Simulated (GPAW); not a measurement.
# CaO2 (I4/mmm): G0W0 with GPAW, start to end, part 2 of 2

Aim: the G0W0 gap of CaO2 (I4/mmm) on LDA, step by step.

GPAW 26.7.0; LDA and many-body steps on it, plane waves. Known limits of the many-body steps: not at the basis limit; coarse k mesh.

So far. Step 3 (Bands along the symmetry lines): The gap is 2.730 eV, −0.017 eV from the run before at this level. Step 4 (Empty states on the mesh, 4×4×4 mesh, 131 bands): On this mesh the gap is 2.908 eV. The earlier step found 2.747 eV, so this mesh misses an edge.

## Step 5: Screening and self-energy, 4×4×4 mesh, 56 bands, screening to 78 eV

G0W0 replaces the xc potential by the self-energy, built once from these orbitals. Only a window of levels is corrected, while the sums run over the empty bands that the input names.

This step: G0W0 on LDA, plane waves, PAW.

File run.py:

```python
import json
import numpy as np
from gpaw.mpi import world
from gpaw.response.g0w0 import G0W0

gw = G0W0('full.gpw',
    filename='gw',
    kpts=[0, 4, 12],
    bands=(9, 13),
    ecut=78,
    nbands=56,
    integrate_gamma='WS',
    ppa=True)
gw.calculate()
res = {mode: {k: v for k, v in r.items() if k != 'sigma_eskwn'}
       for mode, r in gw.all_results.items()}

if world.rank == 0:
    with open('result.json', 'w') as f:
        json.dump(res, f, default=lambda x: x.tolist())
```

The run is started by

```
$ mpirun -n 4 gpaw python run.py
```

Numbers of over 12 decimals in the logs are rounded to 6 here.

The log of the run:

```text
Using integrator: PointIntegrator
FrequencyGridDescriptor(from 0.000+0.000j to 0.000+27.211j eV, 2 points)
Nonperiodic BCs:  [False False False]
Using integrator: PointIntegrator
FrequencyGridDescriptor(from 0.000+0.000j to 0.000+27.211j eV, 2 points)
Nonperiodic BCs:  [False False False]
  ___  _ _ _
 |   || | | |
 | | || | | |
 |__ ||_____|
 |___|

BZ k-points: Symmetries present (total): 16

  [... matrices ...]
64 k-points: 4 x 4 x 4 Monkhorst-Pack grid + [1/8,1/8,1/8]
13 k-points in the irreducible part of the Brillouin zone
       k-points in crystal coordinates                weights
   0:     0.00000000    0.00000000    0.00000000          1/64
   1:     0.25000000   -0.25000000    0.00000000          4/64
   2:     0.25000000   -0.25000000    0.25000000          4/64
   3:     0.25000000    0.00000000    0.00000000          8/64
   4:     0.25000000    0.25000000   -0.25000000          2/64
   5:     0.25000000    0.25000000    0.25000000          2/64
   6:     0.50000000    0.00000000    0.25000000          8/64
   7:     0.50000000    0.00000000    0.50000000          4/64
   8:     0.50000000    0.25000000    0.25000000         16/64
   9:     0.50000000    0.25000000    0.50000000          8/64
          ...
  12:     0.50000000    0.50000000    0.50000000          1/64

Distributing spins, k-points and bands (1 x 3 x 4) over 4 processes
Number of blocks: 1

Quasi particle states:
k-points (IBZ indices): [0, 4, 12]
Band range: (9, 13)
  [... matrices ...]
Computational parameters:
Plane wave cut-off: 78 eV
Number of bands: 56
Coulomb cutoff: None
Broadening: 0.1 eV

fxc modes: GW
Kernel: RPA
Using Godby-Needs plasmon-pole approximation:
  Fitting energy: i*E0, E0 = 1.000 Hartree
Summing all q:

Calculating screened Coulomb potential
No Coulomb truncation
FrequencyGridDescriptor(from 0.000+0.000j to 0.000+27.211j eV, 2 points)
Removing empty qpoint cache files...

Calculating chi0 body with:
    Ground state adapter containing:
    Number of spins: 1
    Number of kpoints: 64
    Number of irreducible kpoints: 13
    Number of completely occupied states: 11
    Number of partially occupied states: 11
    Occupied states memory: 2.3203125 M / cpu

    Linear response parametrization:
    q_c: [0.0, 0.0, 0.0]
    Number of frequency points: 2
    Planewave cutoff: 78.0
    Number of bands: 56
    Number of planewaves: 61
    Broadening (eta): 1e-06
    comm.size: 4
    kncomm.size: 4
    blockcomm.size: 1

    Memory estimate of potentially large arrays:
        chi0_wGG: 0.113556 M / cpu
Integrating chi0 body.

Symmetries of q_c:
    Direct symmetries (Uq -> q): 16
    Indirect symmetries (TUq -> q): 0
In total 16 allowed symmetries.

  [... matrices ...]
13 groups of equivalent kpoints. 79.6875% reduction.

Integral kind: response function
Integrating chi0 head and wings.

Symmetries of q_c:
    Direct symmetries (Uq -> q): 16
    Indirect symmetries (TUq -> q): 0
In total 16 allowed symmetries.

  [... matrices ...]
13 groups of equivalent kpoints. 79.6875% reduction.

Integral kind: response function wings

Calculating chi0 body with:
    Ground state adapter containing:
    Number of spins: 1
    Number of kpoints: 64
    Number of irreducible kpoints: 13
    Number of completely occupied states: 11
    Number of partially occupied states: 11
    Occupied states memory: 2.3203125 M / cpu

    Linear response parametrization:
[... the further q-points ...]

Results:
f:      Occupation numbers
eps:     KS-eigenvalues [eV]
vxc:     KS vxc [eV]
exx:     Exact exchange [eV]
sigma:   Self-energies [eV]
dsigma:  Self-energy derivatives
Z:       Renormalization factors
qp:      QP-energies [eV]

k-point 0 (0): (0.000, 0.000, 0.000)                GW
band       f     eps     vxc     exx   sigma  dsigma       Z      qp
                                                                   GW
   9   1.000   3.869 -19.742 -25.346   4.644  -0.253   0.798   3.104
  10   1.000   3.869 -19.742 -25.346   4.644  -0.253   0.798   3.104
  11   0.000   8.555 -14.399  -7.079  -4.173  -0.174   0.852  11.236
  12   0.000   9.425 -22.223 -14.053  -4.426  -0.266   0.790  12.383

k-point 1 (4): (0.250, 0.250, -0.250)                GW
band       f     eps     vxc     exx   sigma  dsigma       Z      qp
                                                                   GW
   9   1.000   4.482 -20.700 -26.225   4.693  -0.257   0.795   3.820
  10   1.000   4.482 -20.700 -26.225   4.693  -0.257   0.795   3.820
  11   0.000   7.927 -19.194 -12.312  -3.877  -0.230   0.813  10.371
  12   0.000   8.230 -13.910  -6.842  -4.091  -0.171   0.854  10.772

k-point 2 (12): (0.500, 0.500, 0.500)                GW
band       f     eps     vxc     exx   sigma  dsigma       Z      qp
                                                                   GW
   9   1.000   5.019 -21.534 -27.003   4.742  -0.257   0.796   4.442
  10   1.000   5.019 -21.534 -27.003   4.742  -0.257   0.796   4.442
  11   0.000   7.946 -13.550  -6.672  -4.027  -0.169   0.855  10.384
  12   0.000   7.952 -19.783 -12.929  -3.898  -0.236   0.809  10.343
```

The job ended after 27 s (4 MPI ranks of Arm Neoverse V1, shared host; peak memory 1.2 GiB).

This step gave:

- G0W0 gap on the points computed: 5.901 eV
- least direct G0W0 gap on the computed points: 5.901 eV
- Z at the valence top: 0.7956
- Z at the conduction bottom: 0.8088
- starting gap on the mesh: 2.908 eV
- k of the valence top: 0.5, 0.5, 0.5
- k of the conduction bottom: 0.5, 0.5, 0.5

The gap on the mesh goes from 2.91 eV to 5.90 eV, a correction of +2.99 eV. The start differs from the 2.75 eV found before because the two sample other k points.

Limits: finite bands, cutoff and mesh; coarse k mesh. v1 is the top filled band, c1 the lowest empty one. Levels before and after the correction, in eV, zero at the valence-band top of each column:

|  | conduction bottom | valence top |
| --- | --- | --- |
| Kohn-Sham | 2.91 | 0.00 |
| G0W0 | 5.90 | 0.00 |

|  | level | energy (eV) |
| --- | --- | --- |
| Kohn-Sham | (0.5 0.5 0.5) v2-v1 | 0.000 |
| Kohn-Sham | (0.5 0.5 0.5) c1 | 2.927 |
| Kohn-Sham | (0.5 0.5 0.5) c2 | 2.932 |
| G0W0 | (0.5 0.5 0.5) v2-v1 | 0.000 |
| G0W0 | (0.5 0.5 0.5) c1 | 5.943 |
| G0W0 | (0.5 0.5 0.5) c2 | 5.901 |

## Step 6: Where the time went

Times are wall times on 4 MPI ranks of Arm Neoverse V1, shared host, good to a factor of about two.

| step | time | share | memory (GiB) |
| --- | --- | --- | --- |
| ground state | 16 s | 23 % | 0.67 |
| bands along the symmetry lines | 12 s | 17 % | 0.71 |
| empty states on the mesh | 15 s | 22 % | 1.1 |
| screening and self-energy | 27 s | 38 % | 1.2 |

## Step 7: Results

| Property | Result |
| --- | --- |
| LDA gap | 2.73 eV, indirect |
| G0W0 gap on the mesh | 5.90 eV |
| G0W0 gap over the zone (rigid shift) | 5.72 eV |
| GW settings | 4×4×4 mesh, 56 bands, screening to 78 eV, Godby-Needs plasmon pole |
| known limits | not at the basis limit; coarse k mesh |

G0W0 moves the gap on the mesh from 2.91 eV to 5.90 eV (+2.99 eV), with Z of 0.80 and 0.81 at the edges. The mesh misses the band edges by 0.18 eV in all; a rigid shift gives 5.72 eV for the zone. Only 3 of the mesh's irreducible points were corrected, so a valley elsewhere could overtake. The dearest step here is «screening and self-energy». Bands and cutoff are finite, so the gap is not at the basis limit. The miss can reach some tenths of an eV and take either sign; the mesh is an error of its own. These stock PAW sets were not made for GW. In the G0W0 run levels were corrected at 3 k points alone, so a gap called «on the mesh» is the least over those, and an edge elsewhere would be missed. A denser mesh or path gives a starting gap of 2.73 eV: the GW mesh misses a band edge, so its gaps are not the fundamental one. The 4×4×4 mesh is coarse for this cell, which bears on the long-range parts of exchange and screening.

[Paths, hosts, dates, memory and timing lines, banners, echoed tables and standing remarks are left out of the program output.]

[Logs are printed without paths, hosts, clocks, repeated set-up lines and the standing remarks that a program may print on its own settings, such as how far it seeks lower states.]

[Runs of the session that timed out or met a known fault of the program may be left out.]

[Hosts, paths, dates, database ids (printed as entryN), source tags and the programs' standing remarks are cut or masked in the printed files.]
